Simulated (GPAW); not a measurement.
# In2O3 (R-3c): changed settings of a GW run in GPAW

Aim: change inputs of a GW run on In2O3 (R-3c) and see what moves.

Program: GPAW 26.7.0. Level of theory: LDA and many-body steps on it, plane waves. Results are calculated unless marked as measured.

### Step 1. Starting point

The structure is trigonal, space group R-3c (No. 167). Conventional cell: a = 5.487 Å, b = 5.487 Å, c = 14.510 Å, α = 90.00°, β = 90.00°, γ = 120.00°. Nearest to In lie 6 O at 2.12 to 2.26 Å. Nearest to O lie 4 In at 2.12 to 2.26 Å. Farther neighbours and most contacts between anions are not listed.

Structure file:

```cif
data_structure
_symmetry_space_group_name_H-M 'R-3c:H'
_symmetry_Int_Tables_number 167
_cell_length_a 5.4870
_cell_length_b 5.4870
_cell_length_c 14.5100
_cell_angle_alpha 90.000
_cell_angle_beta 90.000
_cell_angle_gamma 120.000
_cell_volume 378.33
loop_
_atom_site_label
_atom_site_type_symbol
_atom_site_symmetry_multiplicity
_atom_site_Wyckoff_symbol
_atom_site_fract_x
_atom_site_fract_y
_atom_site_fract_z
_atom_site_occupancy
In1 In 12 c 0.66667 0.33333 0.19064 1
O1 O 18 e 0.63133 0.66667 0.41667 1
```

The cell and positions come from the Crystallography Open Database and are kept as given unless a step says otherwise. This is not the form that In2O3 usually takes at ambient conditions.

### Step 2. Base

This step: GPAW 26.7.0; G0W0 on LDA, plane waves, PAW.

Now the one-shot GW correction: screening in the RPA, then the self-energy of the levels asked for.

Contents of run.py:

```python
import json
import numpy as np
from gpaw.mpi import world
from gpaw.response.g0w0 import G0W0

gw = G0W0('full.gpw',
    filename='gw',
    kpts=[0, 2],
    bands=(42, 46),
    ecut=39,
    nbands=69,
    integrate_gamma='WS',
    ppa=True)
gw.calculate()
res = {mode: {k: v for k, v in r.items() if k != 'sigma_eskwn'}
       for mode, r in gw.all_results.items()}

if world.rank == 0:
    with open('result.json', 'w') as f:
        json.dump(res, f, default=lambda x: x.tolist())
```

Run with:

```
> mpirun -n 8 gpaw python run.py
```

Numbers of over 12 decimals in the logs are rounded to 6 here.

What it wrote:

```text
Using integrator: PointIntegrator
FrequencyGridDescriptor(from 0.000+0.000j to 0.000+27.211j eV, 2 points)
Nonperiodic BCs:  [False False False]
Using integrator: PointIntegrator
FrequencyGridDescriptor(from 0.000+0.000j to 0.000+27.211j eV, 2 points)
Nonperiodic BCs:  [False False False]
  ___  _ _ _
 |   || | | |
 | | || | | |
 |__ ||_____|
 |___|

BZ k-points: Symmetries present (total): 6

  [... matrices ...]
64 k-points: 4 x 4 x 4 Monkhorst-Pack grid + [1/8,1/8,1/8]
14 k-points in the irreducible part of the Brillouin zone
       k-points in crystal coordinates                weights
   0:     0.00000000    0.00000000    0.00000000          1/64
   1:     0.25000000    0.00000000   -0.25000000          6/64
   2:     0.25000000    0.00000000    0.00000000          6/64
   3:     0.25000000    0.25000000   -0.25000000          6/64
   4:     0.25000000    0.25000000    0.00000000          6/64
   5:     0.25000000    0.25000000    0.25000000          2/64
   6:     0.50000000    0.00000000    0.00000000          3/64
   7:     0.50000000    0.00000000    0.25000000          6/64
   8:     0.50000000    0.25000000   -0.25000000          6/64
   9:     0.50000000    0.25000000    0.00000000          6/64
          ...
  13:     0.50000000    0.50000000    0.50000000          1/64

Distributing spins, k-points and bands (1 x 2 x 4) over 8 processes
Number of blocks: 1

Quasi particle states:
k-points (IBZ indices): [0, 2]
Band range: (42, 46)
  [... matrices ...]
Computational parameters:
Plane wave cut-off: 39 eV
Number of bands: 69
Coulomb cutoff: None
Broadening: 0.1 eV

fxc modes: GW
Kernel: RPA
Using Godby-Needs plasmon-pole approximation:
  Fitting energy: i*E0, E0 = 1.000 Hartree
Summing all q:

Calculating screened Coulomb potential
No Coulomb truncation
FrequencyGridDescriptor(from 0.000+0.000j to 0.000+27.211j eV, 2 points)
Removing empty qpoint cache files...

Calculating chi0 body with:
    Ground state adapter containing:
    Number of spins: 1
    Number of kpoints: 64
    Number of irreducible kpoints: 14
    Number of completely occupied states: 44
    Number of partially occupied states: 44
    Occupied states memory: 28.785706 M / cpu

    Linear response parametrization:
    q_c: [0.0, 0.0, 0.0]
    Number of frequency points: 2
    Planewave cutoff: 39.0
    Number of bands: 69
    Number of planewaves: 65
    Broadening (eta): 1e-06
    comm.size: 8
    kncomm.size: 8
    blockcomm.size: 1

    Memory estimate of potentially large arrays:
        chi0_wGG: 0.128937 M / cpu
Integrating chi0 body.

Symmetries of q_c:
    Direct symmetries (Uq -> q): 6
    Indirect symmetries (TUq -> q): 0
In total 6 allowed symmetries.

  [... matrices ...]
14 groups of equivalent kpoints. 78.125% reduction.

Integral kind: response function
Integrating chi0 head and wings.

Symmetries of q_c:
    Direct symmetries (Uq -> q): 6
    Indirect symmetries (TUq -> q): 0
In total 6 allowed symmetries.

  [... matrices ...]
14 groups of equivalent kpoints. 78.125% reduction.

Integral kind: response function wings

Calculating chi0 body with:
    Ground state adapter containing:
    Number of spins: 1
    Number of kpoints: 64
    Number of irreducible kpoints: 14
    Number of completely occupied states: 44
    Number of partially occupied states: 44
    Occupied states memory: 28.785706 M / cpu

[... the further q-points ...]

Results:
f:      Occupation numbers
eps:     KS-eigenvalues [eV]
vxc:     KS vxc [eV]
exx:     Exact exchange [eV]
sigma:   Self-energies [eV]
dsigma:  Self-energy derivatives
Z:       Renormalization factors
qp:      QP-energies [eV]

k-point 0 (0): (0.000, 0.000, 0.000)                GW
band       f     eps     vxc     exx   sigma  dsigma       Z      qp
                                                                   GW
  42   1.000   5.261 -22.873 -27.620   4.691  -0.292   0.774   5.217
  43   1.000   5.261 -22.873 -27.620   4.691  -0.292   0.774   5.217
  44   0.000   6.478 -16.748 -12.739  -1.985  -0.190   0.841   8.180
  45   0.000  10.692 -14.845  -9.333  -2.741  -0.196   0.836  13.008

k-point 1 (2): (0.250, 0.000, 0.000)                GW
band       f     eps     vxc     exx   sigma  dsigma       Z      qp
                                                                   GW
  42   1.000   5.119 -21.619 -26.683   4.970  -0.304   0.767   5.047
  43   1.000   5.288 -21.849 -26.880   4.949  -0.302   0.768   5.225
  44   0.000   8.066 -18.444 -14.597  -1.636  -0.217   0.822   9.883
  45   0.000  11.112 -18.526 -12.659  -2.519  -0.212   0.825  13.874
```

The job ended after 90 s (8 MPI ranks of Arm Neoverse V2, shared host; peak memory 4.9 GiB; 12 min of CPU time).

Numbers from this step:

- G0W0 gap on the points computed: 2.955 eV
- least direct G0W0 gap on the computed points: 2.963 eV
- Z at the valence top: 0.7678
- Z at the conduction bottom: 0.8406
- starting gap on the mesh: 1.190 eV
- k of the valence top: 0.25, 0, 0
- k of the conduction bottom: 0, 0, 0

The gap on the mesh goes from 1.19 eV to 2.96 eV, a correction of +1.76 eV.

### Step 3. Point off the mesh

run.py, as its differences from that of step 2:

```diff
@@ -7,6 +7,6 @@
     filename='gw',
-    kpts=[0, 2],
+    kpts=[[0.137, 0.291, 0]],
     bands=(42, 46),
-    ecut=39,
-    nbands=69,
+    ecut=52,
+    nbands=107,
     integrate_gamma='WS',
```

Run with:

```
> mpirun -n 8 gpaw python run.py
```

What it wrote:

```text

--- the script ended with ---
ValueError: Could not find k-point: [0.137, 0.291, 0]
```

It took 12 s on 8 MPI ranks; peak memory 1.4 GiB.

The run stopped with an error after 12 s.

The program's words: ValueError: Could not find k-point: [0.137, 0.291, 0]

The fault put into this input: point off the mesh.

### Step 4. Side by side

Times are wall times on 8 MPI ranks of Arm Neoverse V2, shared host, good to a factor of about two.

| run | mesh | bands | screening cutoff (eV) | DFT gap (eV) | gap on the mesh (eV) | direct (eV) | time |
| --- | --- | --- | --- | --- | --- | --- | --- |
| base | 4×4×4 | 69 | 39 | 1.190 | 2.955 | 2.963 | 90 s |

### Step 5. Results

| Item | Value |
| --- | --- |
| base | 2.955 eV |
| known limits | not at the basis limit; no spin-orbit coupling |

**Reading.** Bands and cutoff are finite, so the gap is not at the basis limit. The miss can reach some tenths of an eV and take either sign; the mesh is an error of its own. These stock PAW sets were not made for GW. In the G0W0 run levels were corrected at 2 k points alone, so a gap called «on the mesh» is the least over those, and an edge elsewhere would be missed. Mesh or cutoff lie under what a gap needs, so these runs test behaviour and cost; their gaps are not to be quoted. The many-body steps are scalar-relativistic: spin-orbit coupling is not in them.

[Paths, hosts, dates, memory and timing lines, banners, echoed tables and standing remarks are left out of the program output.]

[Logs are printed without paths, hosts, clocks, repeated set-up lines and the standing remarks that a program may print on its own settings, such as how far it seeks lower states.]

[Runs of the session that timed out or met a known fault of the program may be left out.]

[Hosts, paths, dates, database ids (printed as entryN), source tags and the programs' standing remarks are cut or masked in the printed files.]
